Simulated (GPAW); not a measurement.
**RbBr: what the settings do to the optical spectrum**

How far do the settings move the optical read-outs of RbBr? The cell comes from an older database entry, whose edges can differ from later determinations, mostly by under a per cent.

Method: DFT, LDA, plane-wave PAW (GPAW data sets), scalar-relativistic, RPA, optical limit, in GPAW 26.7.0.

The database entry behind the starting cell differs from later determinations by our own check (about 0.5 % short), so it need not match the best structure at ambient conditions.

**1. The starting structure**

It takes space group Fm-3m (No. 225, cubic). The conventional cell has a = 6.854 Å, b = 6.854 Å, c = 6.854 Å, α = 90.00°, β = 90.00°, γ = 90.00°. Nearest to Rb lie 6 Br at 3.43 Å. Nearest to Br lie 6 Rb at 3.43 Å. Farther neighbours and most contacts between anions are not listed.

**2. Ground state**

The self-consistent density comes first; it also tells whether there is a gap, which decides the occupations and the need for a Drude term.

This step: DFT, LDA, plane-wave PAW (GPAW data sets), scalar-relativistic, ground state (GPAW 26.7.0).

Contents of gs.py:

```python
from ase import Atoms
from ase.dft.bandgap import bandgap
from gpaw import GPAW, PW, FermiDirac

atoms = Atoms(['Rb', 'Br'],
              cell=[[0.000000000000, 3.427000000000, 3.427000000000],
                    [3.427000000000, 0.000000000000, 3.427000000000],
                    [3.427000000000, 3.427000000000, 0.000000000000]],
              scaled_positions=[[0.000000000000, 0.000000000000, 0.000000000000],
                                [0.500000000000, 0.500000000000, 0.500000000000]],
              pbc=[True, True, True])
atoms.calc = GPAW(mode=PW(500), xc='LDA', kpts={'size': (6, 6, 6), 'gamma': True},
                  occupations=FermiDirac(0.05), maxiter=150, txt='gs.txt')
print('energy (eV)', atoms.get_potential_energy())
print('Fermi level (eV)', atoms.calc.get_fermi_level())
print('valence electrons', atoms.calc.get_number_of_electrons())
print('gap (eV)', bandgap(atoms.calc, output=None)[0])
print('direct gap (eV)', bandgap(atoms.calc, direct=True, output=None)[0])
atoms.calc.write('gs.gpw')
```

On the command line:

```console
OMP_NUM_THREADS=1 python gs.py
```

Numbers of over 12 decimals in the logs are rounded to 6 here.

What it wrote:

```text
__  _  _
 | _ |_)|_||  |
 |__||  | ||/\| - 26.7.0

Versions:
  Python: 3.12.14
  ASE:    3.29.0
  Numpy:  2.5.5
  Scipy:  1.18.1
  Libxc:  7.0.0

Input parameters:
  mode=PW(ecut=500.0),
  kpts=MonkhorstPack(size=(6, 6, 6), gamma=True),
  maxiter=150,
  occupations=Occupations(name='fermi-dirac', width=0.05, fixmagmom=False),
  xc=XC(name='LDA')

Diagonalizing LCAO Hamiltonian
Converting LCAO to pw mode

[...]
|          1 |       -12.617 |     2.000 |
|          2 |        -8.804 |     2.000 |
[...]
|          7 |        -0.377 |     2.000 |
|          8 |         3.576 |     0.000 |

Gap: 3.953 eV
Transition (v -> c):
  (s=0, k=0, n=7, [0.00, 0.00, 0.00]) -> (s=0, k=0, n=8, [0.00, 0.00, 0.00])
No difference between direct/indirect transitions

--- standard output ---
energy (eV) -6.670771
Fermi level (eV) 1.287281
valence electrons 16.0
gap (eV) 3.952672
direct gap (eV) 3.952672
[key lines of the parts left out:]
Converged in 8 steps
Free energy:      -6.670771
dipole moment: (-26.078288, -26.078288, -26.078288)  # |e|*Ang
```

The job ended after 5.2 s (1 thread of Arm Neoverse V1, shared host; peak memory 0.14 GiB).

This step gave:

| Quantity | Value |
| --- | --- |
| energy | -6.671 eV |
| Fermi energy | 1.287 eV |
| gap on the k-mesh | 3.953 eV |
| direct gap on the mesh | 3.953 eV |
| electrons | 16 |

There is a gap, 3.95 eV on this mesh (points off the mesh can give less), so no carriers' term is needed.

**3. Bands for the response**

At the fixed density, many empty bands are solved on the mesh of the response, since the spectrum sums over them.

This step: DFT, LDA, plane-wave PAW (GPAW data sets), scalar-relativistic, bands at fixed density (GPAW 26.7.0).

Contents of nscf.py:

```python
from ase.dft.bandgap import bandgap
from gpaw import GPAW, FermiDirac

calc = GPAW('gs.gpw').fixed_density(kpts={'size': (12, 12, 12), 'gamma': True}, nbands=53, convergence={'bands': 47},
                                    occupations=FermiDirac(0.001), txt='nscf.txt')
print('gap (eV)', bandgap(calc, output=None)[0])
print('direct gap (eV)', bandgap(calc, direct=True, output=None)[0])
print('top band over the Fermi level (eV)', min(calc.get_eigenvalues(kpt=k)[46] for k in range(len(calc.get_ibz_k_points()))) - calc.get_fermi_level())
calc.write('full.gpw', mode='all')
```

On the command line:

```console
OMP_NUM_THREADS=1 python nscf.py
```

What it wrote:

```text
Diagonalizing LCAO Hamiltonian
Converting LCAO to pw mode
convergence criteria:
- Maximum integral of absolute [eigenst]ate change: 4e-08 eV^2 / valence electron
maximum number of iterations: 150

SCF iterations
|iter     |      energy | eigst |  dens |
|iter:   1||             | +3.87 |       |
|iter:   2||             | +2.53 |       |
|iter:   3||             | +1.47 |       |
[...]
|iter:  11||             | -6.74 |       |
|iter:  12||             | -7.26 |       |
|iter:  13||             | -7.79c|       |
SCF steps: 13
  __  _  _
 | _ |_)|_||  |
 |__||  | ||/\| - 26.7.0

Versions:
  Python: 3.12.14
  ASE:    3.29.0
  Numpy:  2.5.5
  Scipy:  1.18.1
  Libxc:  7.0.0

Input parameters:
  mode=PW(ecut=500.0),
  convergence={'bands': 47},
  gpts=array([25, 25, 25]),
  kpts=MonkhorstPack(size=(12, 12, 12), gamma=True),
  maxiter=150,
  nbands=53,
  occupations=Occupations(name='fermi-dirac', width=0.001, fixmagmom=False),
  parallel={},
  xc=XC(name='LDA')

--- standard output ---
gap (eV) 3.952672
direct gap (eV) 3.952672
top band over the Fermi level (eV) 30.100246
```

Wall time 2.4 min (1 thread); peak memory 0.3 GiB.

**4. Dielectric function, RPA**

Local fields let the induced charge screen the field inside the cell, which as a rule lowers ε, most along directions where the density is uneven.

This step: DFT, LDA, plane-wave PAW (GPAW data sets), scalar-relativistic, RPA, optical limit (GPAW 26.7.0).

Contents of df.py:

```python
from gpaw.response.df import DielectricFunction

df = DielectricFunction('full.gpw', frequencies={'type': 'nonlinear', 'domega0': 0.03, 'omega2': 8},
                        ecut=50,
                        eta=0.1,
                        nbands=47,
                        txt='df.txt')
for direction in ['x']:
    df.get_dielectric_function(xc='RPA', direction=direction, filename=f'df_{direction}.csv')
```

On the command line:

```console
OMP_NUM_THREADS=1 python df.py
```

What it wrote:

```text
Using integrator: PointIntegrator
NonLinearFrequencyDescriptor(from 0.000 to 59.990 eV, 488 points)
Nonperiodic BCs:  [False False False]
Using integrator: PointIntegrator
NonLinearFrequencyDescriptor(from 0.000 to 59.990 eV, 488 points)
Nonperiodic BCs:  [False False False]

Calculating chi0 body with:
    Ground state adapter containing:
    Number of spins: 1
    Number of kpoints: 1728
    Number of irreducible kpoints: 72
    Number of completely occupied states: 8
    Number of partially occupied states: 8

    Linear response parametrization:
    q_c: [0.0, 0.0, 0.0]
[...]
Calculating chi0 optical extensions with:
    Ground state adapter containing:
    Number of spins: 1
    Number of kpoints: 1728
    Number of irreducible kpoints: 72
    Number of completely occupied states: 8
    Number of partially occupied states: 8

    Linear response parametrization:
    Number of frequency points: 488
    Planewave cutoff: 50.0
    Number of bands: 47
    Number of planewaves: 59
    Broadening (eta): 0.1
Integrating chi0 head and wings.

Symmetries of q_c:
    Direct symmetries (Uq -> q): 48
    Indirect symmetries (TUq -> q): 0
In total 48 allowed symmetries.

72 groups of equivalent kpoints. 95.833333% reduction.

Integral kind: spectral function wings
```

Wall time 18 s (1 thread); peak memory 0.29 GiB.

Numbers from this step:

```
electronic dielectric constant ε∞, mean over x, y and z (by symmetry where fewer were run) : 2.466
main peak of Im epsilon, first axis                                                        : 6.978 eV
centre of weight of the strongest loss peak in the window                                  : 11.61 eV
```

Values under the direct gap are tails of Lorentzian lines. Im ε, E ∥ x against photon energy; read off at these points:

photon energy (eV), Im ε, E ∥ x and a bar:
```
     0.00       0.00 
     0.50       0.00 
     1.00       0.00 
     1.50       0.01 
     2.00       0.01 
     2.50       0.02 
     3.00       0.02 
     3.50       0.04 
     4.00       0.18 ##
     4.50       0.55 #####
     5.00       0.80 #######
     5.50       0.89 ########
     6.00       1.48 ##############
     6.50       2.08 ###################
     7.00       3.25 ##############################
     7.50       1.93 ##################
     8.00       1.06 ##########
     8.50       1.54 ##############
     9.00       2.39 ######################
     9.50       2.69 #########################
     9.62       2.72 #########################
    10.00       2.21 ####################
    10.50       1.57 ##############
    11.00       1.04 ##########
    11.50       0.95 #########
    12.00       0.73 #######
    12.50       0.76 #######
    13.00       0.44 ####
    13.50       0.31 ###
    14.00       0.44 ####
    14.50       0.76 #######
```

The most distinct maxima of the Im ε, E ∥ x lie at 6.99 and 9.62 eV, the highest at 6.99 eV. 

**5. Local-field cutoff, 130 eV**

The size of the dielectric matrix is changed.

df.py: that of step 4 with these lines changed.

```diff
@@ -3,3 +3,3 @@
 df = DielectricFunction('full.gpw', frequencies={'type': 'nonlinear', 'domega0': 0.03, 'omega2': 8},
-                        ecut=50,
+                        ecut=130,
                         eta=0.1,
```

On the command line:

```console
OMP_NUM_THREADS=1 python df.py
```

What it wrote:

```text
Using integrator: PointIntegrator
NonLinearFrequencyDescriptor(from 0.000 to 59.990 eV, 488 points)
Nonperiodic BCs:  [False False False]
Using integrator: PointIntegrator
NonLinearFrequencyDescriptor(from 0.000 to 59.990 eV, 488 points)
Nonperiodic BCs:  [False False False]

Calculating chi0 body with:
    Ground state adapter containing:
    Number of spins: 1
    Number of kpoints: 1728
    Number of irreducible kpoints: 72
    Number of completely occupied states: 8
    Number of partially occupied states: 8

    Linear response parametrization:
    q_c: [0.0, 0.0, 0.0]
[...]
Calculating chi0 optical extensions with:
    Ground state adapter containing:
    Number of spins: 1
    Number of kpoints: 1728
    Number of irreducible kpoints: 72
    Number of completely occupied states: 8
    Number of partially occupied states: 8

    Linear response parametrization:
    Number of frequency points: 488
    Planewave cutoff: 130.0
    Number of bands: 47
    Number of planewaves: 283
    Broadening (eta): 0.1
Integrating chi0 head and wings.

Symmetries of q_c:
    Direct symmetries (Uq -> q): 48
    Indirect symmetries (TUq -> q): 0
In total 48 allowed symmetries.

72 groups of equivalent kpoints. 95.833333% reduction.

Integral kind: spectral function wings
```

Wall time 48 s (1 thread); peak memory 2 GiB.

This step gave:

| Item | Value |
| --- | --- |
| electronic dielectric constant ε∞, mean over x, y and z (by symmetry where fewer were run) | 2.456 |
| main peak of Im epsilon, first axis | 6.988 eV |
| centre of weight of the strongest loss peak in the window | 11.66 eV |

The runs together. Im ε against photon energy; read off at these points:

| photon energy (eV) | base run | local-field cutoff, 130 eV |
| --- | --- | --- |
| 0.00 | 0 | 0 |
| 0.50 | 0.00224 | 0.00220 |
| 1.00 | 0.00465 | 0.00457 |
| 1.50 | 0.00747 | 0.00732 |
| 2.00 | 0.0110 | 0.0108 |
| 2.50 | 0.0161 | 0.0157 |
| 3.00 | 0.0243 | 0.0237 |
| 3.50 | 0.0430 | 0.0418 |
| 4.00 | 0.184 | 0.177 |
| 4.50 | 0.549 | 0.525 |
| 5.00 | 0.801 | 0.764 |
| 5.50 | 0.890 | 0.854 |
| 6.00 | 1.48 | 1.44 |
| 6.50 | 2.08 | 2.03 |
| 7.00 | 3.25 | 3.26 |
| 7.50 | 1.93 | 1.96 |
| 8.00 | 1.06 | 1.07 |
| 8.50 | 1.54 | 1.51 |
| 9.00 | 2.39 | 2.33 |
| 9.50 | 2.69 | 2.69 |
| 9.62 | 2.72 | 2.73 |
| 10.00 | 2.21 | 2.25 |
| 10.50 | 1.57 | 1.61 |
| 11.00 | 1.04 | 1.08 |
| 11.50 | 0.947 | 0.988 |
| 12.00 | 0.734 | 0.749 |
| 12.50 | 0.757 | 0.759 |
| 13.00 | 0.441 | 0.444 |
| 13.50 | 0.306 | 0.313 |
| 14.00 | 0.442 | 0.450 |
| 14.50 | 0.761 | 0.764 |

ε∞ goes from 2.47 to 2.46, the main peak hardly moves (6.978 to 6.988 eV) and the centre of weight of the strongest loss peak goes from 11.6 to 11.7 eV, at about the same cost with the bands' step included (this step alone took 48 s, against 18 s).

The most distinct maxima of the Im ε (base run) lie at 6.99 and 9.62 eV, the highest at 6.99 eV. 

**6. One more variant**

In this try the input is made faulty on purpose, to show what that does.

This step: DFT, LDA, plane-wave PAW (GPAW data sets), scalar-relativistic, linear-response TDDFT with the alda2 kernel, optical limit (GPAW 26.7.0).

Contents of df.py:

```python
from gpaw.response.df import DielectricFunction

df = DielectricFunction('full.gpw', frequencies={'type': 'nonlinear', 'domega0': 0.03, 'omega2': 8},
                        ecut=50,
                        eta=0.1,
                        nbands=47,
                        txt='df.txt')
for direction in ['x']:
    df.get_dielectric_function(xc='ALDA2', direction=direction, filename=f'df_{direction}.csv')
```

On the command line:

```console
OMP_NUM_THREADS=1 python df.py
```

What it wrote:

```text
Using integrator: PointIntegrator
NonLinearFrequencyDescriptor(from 0.000 to 59.990 eV, 488 points)
Nonperiodic BCs:  [False False False]
Using integrator: PointIntegrator
NonLinearFrequencyDescriptor(from 0.000 to 59.990 eV, 488 points)
Nonperiodic BCs:  [False False False]

Calculating chi0 body with:
    Ground state adapter containing:
    Number of spins: 1
    Number of kpoints: 1728
    Number of irreducible kpoints: 72
    Number of completely occupied states: 8
    Number of partially occupied states: 8

    Linear response parametrization:
    q_c: [0.0, 0.0, 0.0]
    Number of frequency points: 488
    Planewave cutoff: 50.0
    Number of bands: 47
    Number of planewaves: 59
    Broadening (eta): 0.1

Integrating chi0 body.

Symmetries of q_c:
    Direct symmetries (Uq -> q): 48
    Indirect symmetries (TUq -> q): 0
In total 48 allowed symmetries.

72 groups of equivalent kpoints. 95.833333% reduction.

Integral kind: spectral function

Calculating chi0 optical extensions with:
    Ground state adapter containing:
    Number of spins: 1
    Number of kpoints: 1728
    Number of irreducible kpoints: 72
    Number of completely occupied states: 8
    Number of partially occupied states: 8

    Linear response parametrization:
    Number of frequency points: 488
    Planewave cutoff: 50.0
    Number of bands: 47
    Number of planewaves: 59
    Broadening (eta): 0.1
Integrating chi0 head and wings.

Symmetries of q_c:
    Direct symmetries (Uq -> q): 48
    Indirect symmetries (TUq -> q): 0
In total 48 allowed symmetries.

72 groups of equivalent kpoints. 95.833333% reduction.

Integral kind: spectral function wings

--- standard output ---
[traceback left out]
AssertionError
```

Run time: 18 s. Hardware: 1 thread; peak memory 0.29 GiB.

The run ended with an error.

The fault put into the input: a kernel that the program lacks.

The cure is a kernel that the program knows, such as RPA or ALDA.

**7. Bootstrap kernel with scissors of 1 eV**

The bootstrap kernel takes its long-range strength from the dielectric function itself, with no typed parameter.

This step: DFT, LDA, plane-wave PAW (GPAW data sets), scalar-relativistic, linear-response TDDFT with the bootstrap kernel, optical limit (GPAW 26.7.0).

df.py: that of step 6 with these lines changed.

```diff
@@ -6,4 +6,5 @@
                         nbands=47,
+                        eshift=1,
                         txt='df.txt')
 for direction in ['x']:
-    df.get_dielectric_function(xc='ALDA2', direction=direction, filename=f'df_{direction}.csv')
+    df.get_dielectric_function(xc='Bootstrap', direction=direction, filename=f'df_{direction}.csv')
```

On the command line:

```console
OMP_NUM_THREADS=1 python df.py
```

What it wrote:

```text
Using integrator: PointIntegrator
NonLinearFrequencyDescriptor(from 0.000 to 59.990 eV, 488 points)
Nonperiodic BCs:  [False False False]
Using integrator: PointIntegrator
NonLinearFrequencyDescriptor(from 0.000 to 59.990 eV, 488 points)
Nonperiodic BCs:  [False False False]

Calculating chi0 body with:
    Ground state adapter containing:
    Number of spins: 1
    Number of kpoints: 1728
    Number of irreducible kpoints: 72
    Number of completely occupied states: 8
    Number of partially occupied states: 8

    Linear response parametrization:
    q_c: [0.0, 0.0, 0.0]
[...]
Calculating chi0 optical extensions with:
    Ground state adapter containing:
    Number of spins: 1
    Number of kpoints: 1728
    Number of irreducible kpoints: 72
    Number of completely occupied states: 8
    Number of partially occupied states: 8

    Linear response parametrization:
    Number of frequency points: 488
    Planewave cutoff: 50.0
    Number of bands: 47
    Number of planewaves: 59
    Broadening (eta): 0.1
Integrating chi0 head and wings.

Symmetries of q_c:
    Direct symmetries (Uq -> q): 48
    Indirect symmetries (TUq -> q): 0
In total 48 allowed symmetries.

72 groups of equivalent kpoints. 95.833333% reduction.

Integral kind: spectral function wings
```

Wall time 19 s (1 thread); peak memory 0.29 GiB.

Read-outs, printed or worked out from the files:

* electronic dielectric constant ε∞, mean over x, y and z (by symmetry where fewer were run): 2.901
* main peak of Im epsilon, first axis: 6.643 eV
* centre of weight of the strongest loss peak in the window: 12.29 eV

(Continued in part 2 of 2.)

[Machine, clock and banner lines and Python warnings are left out of the logs.]

[Logs are printed without paths, hosts, clocks, repeated set-up lines and the standing remarks that a program may print on its own settings, such as how far it seeks lower states.]

[Hosts, paths, dates, database ids (printed as entryN), source tags and the programs' standing remarks are cut or masked in the printed files.]
